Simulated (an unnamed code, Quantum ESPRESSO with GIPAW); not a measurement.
**15N and 71Ga NMR of GaN, calculated**

The task is to compute the NMR parameters of GaN site by site.

Method: DFT, PBE, plane-wave PAW (pslibrary 1.0.0 recipes), scalar-relativistic, GIPAW; a patched development version of the program, in Quantum ESPRESSO with GIPAW 8.0dev (patched build).

The database entry behind the starting cell differs from later determinations by our own check (about 0.3 % short, ideal inner coordinate), so it need not match the best structure at ambient conditions.

### Step 1. The starting structure

It takes space group P6_3mc (No. 186, hexagonal). The conventional cell has a = 3.180 Å, b = 3.180 Å, c = 5.166 Å, α = 90.00°, β = 90.00°, γ = 120.00°. Nearest to Ga lie 4 N at 1.94 to 1.95 Å. N has 4 Ga at 1.94 to 1.95 Å nearest. Farther neighbours and most contacts between anions are not listed.

The cell is an entry of the Crystallography Open Database; it need not be the form that is stable at ambient conditions.

This structure had its atoms relaxed beforehand (DFT, PBE, plane-wave PAW, default files (PAW set soft_2), scalar-relativistic, the unnamed code), starting from the database entry, since shieldings follow bond lengths closely.

### Step 2. The SCF step

GIPAW is a response on top of the ground state, so the wavefunctions come first. Their errors pass straight into the induced current, hence the tight threshold. No empty states are asked for: the response is solved without them. The mesh has a spacing of 0.23 Å⁻¹ at most. The PAW files were made with ld1.x from the pslibrary 1.0.0 recipes, with GIPAW reconstruction switched on.

scf.in reads:

```
&control
  calculation = 'scf'
  prefix = 'x'
  outdir = './tmp/'
  pseudo_dir = './'
/
&system
  ibrav = 0
  nat = 4
  ntyp = 2
  ecutwfc = 70
  ecutrho = 420
  nbnd = 18
/
&electrons
  conv_thr = 1.0d-10
  mixing_beta = 0.7
  electron_maxstep = 100
/
ATOMIC_SPECIES
  Ga 69.723 Ga.pbe-dn-kjpaw_psl.1.0.0-gipaw.UPF
  N 14.007 N.pbe-n-kjpaw_psl.1.0.0-gipaw.UPF
CELL_PARAMETERS angstrom
  3.18000000 0.00000000 0.00000000
  -1.59000000 2.75396078 0.00000000
  0.00000000 0.00000000 5.16600000
ATOMIC_POSITIONS crystal
  Ga 0.66666667 0.33333333 0.49896665
  Ga 0.33333333 0.66666667 -0.00103335
  N 0.66666667 0.33333333 0.87603335
  N 0.33333333 0.66666667 0.37603335
K_POINTS automatic
  10 10 6 0 0 0
```

Launch:

```bash
mpirun -np 4 pw.x -nk 4 -in scf.in > scf.out
```

Log:

```text
[...]
as large as its charge; the limit is 4.5
     Functions over the limit replaced by smooth ones with the moment of the charge, as mend_augmentation asks: 1
     This moves results (see INPUT_PW). Waves and levels in the save fit builds from 8.0dev_s219 on
     using ibrav=0 with symmetry is DISCOURAGED, use correct ibrav instead

     bravais-lattice index     =            0
     lattice parameter (alat)  =       6.0093  a.u.
     unit-cell volume          =     305.3064 (a.u.)^3
     number of atoms/cell      =            4
     number of atomic types    =            2
     number of electrons       =        36.00
     number of Kohn-Sham states=           18
     kinetic-energy cutoff     =      70.0000  Ry
     charge density cutoff     =     420.0000  Ry
     scf convergence threshold =      1.0E-10
     mixing beta               =       0.7000
     number of iterations used =            8  plain     mixing
     Exchange-correlation= SLA-PW-PBX-PBC
                           (   1   4   3   4   0   0   0)
[...]
Ga               13.00    69.72300     Ga( 1.00)
     N                 5.00    14.00700     N ( 1.00)

     12 Sym. Ops. (no inversion) found ( 6 have fractional translation)
[...]
number of k points=    56
[...]
Dense  grid:    44457 G-vectors     FFT dimensions: (  40,  40,  64)

     Smooth grid:    24141 G-vectors     FFT dimensions: (  36,  36,  54)

     Initial potential from superposition of free atoms

     starting charge      35.9941, renormalised to      36.0000
     Starting wfcs are   26 randomized atomic wfcs

     Self-consistent Calculation

     iteration #  1     ecut=    70.00 Ry     beta= 0.70
     Davidson diagonalization with overlap
     ethr =  1.00E-02,  avg # of iterations =  1.3

     total energy              =    -611.63196981 Ry
     estimated scf accuracy    <       1.13347652 Ry

     iteration #  2     ecut=    70.00 Ry     beta= 0.70
     Davidson diagonalization with overlap
     ethr =  3.15E-03,  avg # of iterations =  6.0

     total energy              =    -612.12586816 Ry
     estimated scf accuracy    <       1.27671002 Ry

     iteration #  3     ecut=    70.00 Ry     beta= 0.70
     Davidson diagonalization with overlap
     ethr =  3.15E-03,  avg # of iterations =  2.2

     total energy              =    -612.35743076 Ry
     estimated scf accuracy    <       0.03228312 Ry

[...]
c_bands:  1 eigenvalues not converged
     c_bands:  1 eigenvalues not converged
     c_bands:  1 eigenvalues not converged
     c_bands:  2 eigenvalues not converged
     c_bands:  1 eigenvalues not converged
     c_bands: 23 eigenvalues not converged on the other pools
[...]
total energy              =    -612.42008538 Ry
[...]
iteration # 32     ecut=    70.00 Ry     beta= 0.70
     Davidson diagonalization with overlap
     ethr =  7.41E-12,  avg # of iterations =  9.5

     total energy              =    -612.42008538 Ry
     estimated scf accuracy    <          1.8E-09 Ry

     iteration # 33     ecut=    70.00 Ry     beta= 0.70
     Davidson diagonalization with overlap
     ethr =  4.98E-12,  avg # of iterations =  5.2

     End of self-consistent calculation
     [one-electron energies left out]

!    total energy              =    -612.42008538 Ry
     total all-electron energy =     -7995.347077 Ry
     estimated scf accuracy    <          1.4E-12 Ry

     The total energy is the sum of the following terms:
     one-electron contribution =    -179.75721219 Ry
     hartree contribution      =     129.82312888 Ry
     xc contribution           =     -88.52193913 Ry
     ewald contribution        =    -234.00384220 Ry
     one-center paw contrib.   =    -239.96022075 Ry

     convergence has been achieved in  33 iterations
[...]
JOB DONE.
```

Hardware: 4 MPI ranks of Arm Neoverse V1, shared host.

It converged in 33 cycles to an estimated accuracy of 1e-12 Ry, on 56 irreducible k-points.

### Step 3. GIPAW: job nmr

A uniform field breaks periodicity, so gipaw.x applies it as a wave of small q and takes the limit. It solves for the first-order states, builds the induced current and gets the field at each nucleus by Biot–Savart; the PAW spheres add what the smooth waves miss near the nuclei. pawproj makes the reconstruction use the PAW data sets' own projectors.

nmr.in reads:

```
&inputgipaw
  job = 'nmr'
  prefix = 'x'
  tmp_dir = './tmp/'
  restart_mode = 'from_scratch'
  verbosity = 'low'
  q_gipaw = 0.01
  spline_ps = .true.
  conv_threshold = 1.0d-14
  use_nmr_macroscopic_shape = .false.
  pawproj(1) = .true.
  pawproj(2) = .true.
/
```

Launch:

```bash
mpirun -np 4 gipaw.x -in nmr.in > nmr.out
```

Log:

```text
[banner, memory and clock lines left out]
[a note of our patched build left out]

     Parallelizing q-star over 1 images

     IMPORTANT: XC functional enforced from input :
     Exchange-correlation= PBE
                           (   1   4   3   4   0   0   0)
     Any further DFT definition will be discarded
     Please, verify this is what you really want

     In Ga.pbe-dn-kjpaw_psl.1.0.0-gipaw.UPF the largest augmentation function (projectors 3 and 5, L = 1) is 5.5 times
     as large as its charge; the limit is 4.5
     Functions over the limit replaced by smooth ones with the moment of the charge, as in the saved run: 1

[...]
WARNING: some symmetry operations do not permute x, y and z, so the susceptibility and the shape term are
     wrong: all shieldings move alike (in wurtzite BN nosym gave 13 and 6 ppm more at 3 and 6 points an axis).
     Run pw.x with nosym, and raise the mesh until the susceptibility stays

     alpha_pv=     32.1273 eV

     spline_ps is .false., expect some extrapolation errors

     q-space interpolation up to    84.00 Rydberg

     GIPAW job: nmr
     NMR macroscopic correction: no
[...]
Computing the magnetic susceptibility     isolve=0    ethr=  0.1000E-13
     Starting from scratch
     k-point #    1 of    56      pool #  1
[...]
End of magnetic susceptibility calculation

     f-sum rule (1st term):
           -20.7218          0.0000          0.0000
             0.0000        -20.7218          0.0000
             0.0000         -0.0000        -20.7136

     f-sum rule (2nd term):
            -0.5365          0.0000          0.0000
            -0.0000         -0.5365          0.0000
             0.0000         -0.0000         -0.5435

     f-sum rule (should be   -21.2527):
           -21.2583          0.0000          0.0000
             0.0000        -21.2583          0.0000
             0.0000         -0.0000        -21.2571

[... susceptibilities left out ...]
     Contributions to the NMR chemical shifts: -------------------------------

     Macroscopic shape contribution in ppm:                    0.00
             0.0000          0.0000          0.0000
             0.0000          0.0000          0.0000
             0.0000          0.0000          0.0000

     Core contribution in ppm:

     Atom  1  Ga  pos: (  0.500000  0.288675  0.810585)  core sigma:        2363.10
     Atom  2  Ga  pos: ( -0.000000  0.577350 -0.001679)  core sigma:        2363.10
     Atom  3  N   pos: (  0.500000  0.288675  1.423141)  core sigma:         235.78
     Atom  4  N   pos: ( -0.000000  0.577350  0.610877)  core sigma:         235.78

     Bare contribution in ppm:

     Atom  1  Ga  pos: (  0.500000  0.288675  0.810585)  bare sigma:        -250.99
[...]
Atom  2  Ga  pos: ( -0.000000  0.577350 -0.001679)  bare sigma:        -250.99
[...]
Atom  3  N   pos: (  0.500000  0.288675  1.423141)  bare sigma:           4.61
[...]
Atom  4  N   pos: ( -0.000000  0.577350  0.610877)  bare sigma:           4.61
[...]
Diamagnetic contribution in ppm:

     Atom  1  Ga  pos: (  0.500000  0.288675  0.810585)  dia sigma:         254.30
[...]
Atom  2  Ga  pos: ( -0.000000  0.577350 -0.001679)  dia sigma:         254.30
[...]
Atom  3  N   pos: (  0.500000  0.288675  1.423141)  dia sigma:           6.33
[...]
Atom  4  N   pos: ( -0.000000  0.577350  0.610877)  dia sigma:           6.33
[...]
Paramagnetic contribution in ppm:

     Atom  1  Ga  pos: (  0.500000  0.288675  0.810585)  para sigma:       -2185.08
[...]
Atom  2  Ga  pos: ( -0.000000  0.577350 -0.001679)  para sigma:       -2185.08
[...]
Atom  3  N   pos: (  0.500000  0.288675  1.423141)  para sigma:         -93.07
[...]
Atom  4  N   pos: ( -0.000000  0.577350  0.610877)  para sigma:         -93.07
[...]
Paramagnetic US occ-occ contribution in ppm:

     Atom  1  Ga  pos: (  0.500000  0.288675  0.810585)  para_oo sigma:          -5.56
[...]
Atom  2  Ga  pos: ( -0.000000  0.577350 -0.001679)  para_oo sigma:          -5.56
[...]
Atom  3  N   pos: (  0.500000  0.288675  1.423141)  para_oo sigma:           5.80
[...]
Atom  4  N   pos: ( -0.000000  0.577350  0.610877)  para_oo sigma:           5.80
[...]
Paramagnetic US L_R Q_R contribution in ppm:

     Atom  1  Ga  pos: (  0.500000  0.288675  0.810585)  para_lq sigma:        1178.71
[...]
Atom  2  Ga  pos: ( -0.000000  0.577350 -0.001679)  para_lq sigma:        1178.71
[...]
Atom  3  N   pos: (  0.500000  0.288675  1.423141)  para_lq sigma:         -43.05
[...]
Atom  4  N   pos: ( -0.000000  0.577350  0.610877)  para_lq sigma:         -43.05
[...]
Total NMR chemical shifts in ppm: ---------------------------------------
     (adopting the Simpson convention for anisotropy and asymmetry)-----------

     Atom  1  Ga  pos: (  0.500000  0.288675  0.810585)  Total sigma:        1354.48
          1368.0201         -0.0000          0.0000
            -0.0000       1368.0201         -0.0000
             0.0000         -0.0000       1327.3939

     Ga      1    anisotropy:    -40.63    eta:    0.0000
[...]
Atom  2  Ga  pos: ( -0.000000  0.577350 -0.001679)  Total sigma:        1354.48
[... its tensor is left out ...]
     Atom  3  N   pos: (  0.500000  0.288675  1.423141)  Total sigma:         116.40
           112.8793          0.0000          0.0000
             0.0000        112.8793         -0.0000
             0.0000         -0.0000        123.4290

     N       3    anisotropy:     10.55    eta:    0.0000
[...]
Atom  4  N   pos: ( -0.000000  0.577350  0.610877)  Total sigma:         116.40
[... its tensor is left out ...]
```

The f-sum rule is met to 0.0056 of 21.3 (0.03 %). Converged shieldings require that this miss be small, but a small miss does not prove them. gipaw.x warns that with these symmetry operations the susceptibility and the shape term are unreliable; the other terms are not touched. This build smooths some augmentation functions of the files as it reads them, which, it says, moves results; by how much was not measured here.

From the symmetric part of each tensor, with principal values σ11 ≤ σ22 ≤ σ33: σ_iso is their mean, the span is σ33 − σ11 and the skew 3(σ_iso − σ22)/span. (gipaw.x prints an anisotropy in another convention.)

```csv
site,atom no.,atoms in cell,σ_iso (ppm),span (ppm),skew
Ga,1,2,1354,41,-1.00
N,3,2,116.4,10.5,1.00
```

The macroscopic shape term is switched off. For a spherical sample the valence susceptibility of this run would add about -7 ppm to every site, a rough estimate, since the susceptibility converges slowly and lacks part of the PAW terms, above all in hexagonal and trigonal cells. Differences within the crystal don't depend on it, but shieldings of different compounds can't be compared to better than a few ppm without it.

An axis of order three or more runs through Ga and N, so two principal values coincide and the skew is ±1. In this run the largest span is that of Ga (site symmetry 3m), with principal values 1327, 1368 and 1368 ppm.

### Step 4. Electric field gradients

14N and 71Ga have a quadrupole moment, which couples to the field gradient and broadens the lines. The gradient is a property of the ground-state density and needs no response; it is taken from a second code that counts the whole PAW charge. C_Q = eQV_zz/h, with Q = 0.02044 barn for 14N, 0.107 barn for 71Ga.

This step: DFT, PBE, plane-wave PAW, default files (PAW set soft_2), scalar-relativistic, field gradients (unnamed code), on the same atoms.

input.yaml reads:

```yaml
crystal:
  lattice:
    - [3.18, 0.0, 0.0]
    - [-1.59, 2.753960784, 0.0]
    - [0.0, 0.0, 5.166]
  atoms:
    - { symbol: Ga, position: [0.6666666667, 0.3333333333, 0.498966647] }
    - { symbol: Ga, position: [0.3333333333, 0.6666666667, -0.001033353] }
    - { symbol: "N", position: [0.6666666667, 0.3333333333, 0.876033353] }
    - { symbol: "N", position: [0.3333333333, 0.6666666667, 0.376033353] }
kpoints:
  mp_grid: { grid: [10, 10, 6] }
scf:
  occupations: { method: fixed }
hamiltonian:
  xc: pbe
output:
  forces: false
  stress: false
  efg: { quadrupole_moments_barn: { Ga: 0.107, "N": 0.02044 } }
```

Launch:

```bash
dft run input.yaml --threads 4 --pin off --max-ram 8192MiB --backend cpu --events-out ev --progress --plain --runs-dir out
```

Log:

```text
[... set-up, SCF cycles and energies left out ...]
--- PAW observables at the nuclei: V_zz in 10²¹ V/m², potentials from the cell's mean, atoms counted from 1 ---
  atom   1  Ga V_zz =    +0.416129   η = 0.0000   by run symmetry: allowed   C_q = +1.0766 MHz
  atom   2  Ga V_zz =    +0.416129   η = 0.0000   by run symmetry: allowed   C_q = +1.0766 MHz
  atom   3  N  V_zz =    +0.024058   η = 0.0000   by run symmetry: allowed   C_q = +0.0119 MHz
  atom   4  N  V_zz =    +0.024058   η = 0.0000   by run symmetry: allowed   C_q = +0.0119 MHz
[the lines on potentials at the nuclei are left out]
```

The job ended after 1.4 s (4 threads; peak memory 0.38 GiB; 4.6 s of CPU time).

gipaw.x (job efg) gives them too; on PAW files it lacks the augmentation charge of neighbouring atoms. V_zz in 10²¹ V/m²:

```
site  unnamed  gipaw.x  η_Q, first  η_Q, second
  Ga   0.416    0.411        0.00         0.00
   N   0.024    0.073        0.00         0.00
```

Among gradients over 0.05 the ratio is farthest from one on N, by 202 %; the first column is used below.

Among nuclei of half-integer spin the second-order effect is largest for 71Ga on Ga (spin 3/2, C_Q 1.08 MHz): at 9.4 T it moves the centre of gravity of the MAS line by -1.9 ppm from δ_iso, and by a quarter of that at twice the field, by δ_Q = −(3/40)(C_Q/ν0)²(1 + η²/3)[I(I+1) − 3/4]/[I²(2I−1)²] × 10⁶ ppm with ν0 = 122.4 MHz.

### Step 5. NMR parameters by site

Covalently bonded atoms count as neighbours within 1.18 times the sum of their radii. Otherwise a cation's neighbours lie within 1.2 times its shortest bond (1.3 for large cations, each anion's radius taken off where they differ), and an anion's are the cations that count it.

| site | atom no. | atoms in cell | surroundings | bonds (Å) | σ_iso (ppm) | C_Q (MHz) | η_Q |
| --- | --- | --- | --- | --- | --- | --- | --- |
| Ga | 1 | 2 | GaN4 | 1.94 to 1.95 | 1354 | 1.08 | 0.00 |
| N | 3 | 2 | bound to Ga4 | 1.94 to 1.95 | 116.4 | 0.01 | 0.00 |

Simulated spectrum: 15N static powder, 9.4 T (40.6 MHz), lines broadened by 1 ppm; the axis counts ppm from the isotropic position of N, as −Δσ; rigid lattice, with dipolar and J couplings left out.

offset (ppm), intensity and a bar:
```
      7.9       0.00 
      7.3       0.00 
      6.7       0.01 
      6.1       0.01 
      5.6       0.01 
      5.0       0.03 #
      4.4       0.10 ###
      3.8       0.51 ###############
      3.2       1.00 ##############################
      2.6       0.77 #######################
      2.1       0.59 ##################
      1.5       0.49 ###############
      0.9       0.43 #############
      0.3       0.39 ############
     -0.3       0.36 ###########
     -0.9       0.33 ##########
     -1.5       0.31 #########
     -2.1       0.29 #########
     -2.7       0.28 ########
     -3.3       0.26 ########
     -3.8       0.25 ########
     -4.4       0.24 #######
     -5.0       0.23 #######
     -5.6       0.22 #######
     -6.2       0.21 ######
     -6.8       0.15 #####
     -7.4       0.05 #
     -7.9       0.01 
     -8.5       0.00 
     -9.1       0.00 
     -9.7       0.00 
    -10.3       0.00 
    -10.9       0.00 
    -11.5       0.00
```

Most prominent maxima (ppm: height): 3.2: 1.00.

### Step 6. Other settings and structures

Each row names what was changed: the structure as given shows what the relaxation did; another functional shows how far the paramagnetic term hangs on the exchange-correlation form; another cutoff tests the basis; another mesh tests the sampling of the zone.

Changes of σ_iso (ppm) against the run above (PBE, cutoffs 70 and 420 Ry, mesh 10×10×6). A run is marked as doubtful where the f-sum miss passes 0.015 electrons, or that much for each three atoms in larger cells (with Tl, Pb, Hg, Bi or Sn a third of that, or a mesh spacing over 0.26 Å⁻¹), or where the susceptibility is unphysically large.

```csv
run,f-sum miss,Ga,N
structure as given,0.0057,-0.3,-0.0
LDA,0.0058,-49.1,-12.1
cutoffs 50 and 340 Ry (coarse on purpose),0.0052,+2.7,+0.1
mesh 6×6×4 (marked),0.13,-11.7,-44.2
```

The largest move is -49.1 ppm, on Ga, from LDA.

### Step 7. Outcome

```json
{
  "15N shielding without shape term": "116.4 ppm",
  "14N size of C_Q": "0.01 MHz",
  "71Ga shielding without shape term": "1354 ppm",
  "71Ga size of C_Q": "1.08 MHz"
}
```

**Reading.** 15N has one site (bound to Ga4), with isotropic shielding 116.4 ppm (shape term left out). A shift needs a reference, δ = σ_ref − σ, fixed on measured compounds; for 15N of this kind at this level too few were at hand, or they scattered too widely about a line, so none is given. A finer mesh and a higher cutoff were not carried through on these files. The cheaper run with cutoffs 50 and 340 Ry is off by 0.10 ppm on N, and by 2.8 ppm at most. The largest change with the functional is 49.1 ppm in absolute shielding; part of that drops out once each functional has its own reference line. This build of gipaw.x prints that it is not audited and that its numbers are no references by themselves. It also reports spline_ps as false although the input sets it; why was not traced. pw.x warned of eigenvalues not converged in some cycles of 3 ground-state runs, which then met the threshold.

[Banner, clock, file and message-heading lines were taken out of the pw.x and gipaw.x logs.]

[Logs are printed without paths, hosts, clocks, repeated set-up lines and the standing remarks that a program may print on its own settings, such as how far it seeks lower states.]

[Hosts, paths, dates, database ids (printed as entryN), source tags and the programs' standing remarks are cut or masked in the printed files.]

[Where no reference line passes its bar on scatter, no shift is given, so a measured shift of this compound may stand uncompared.]
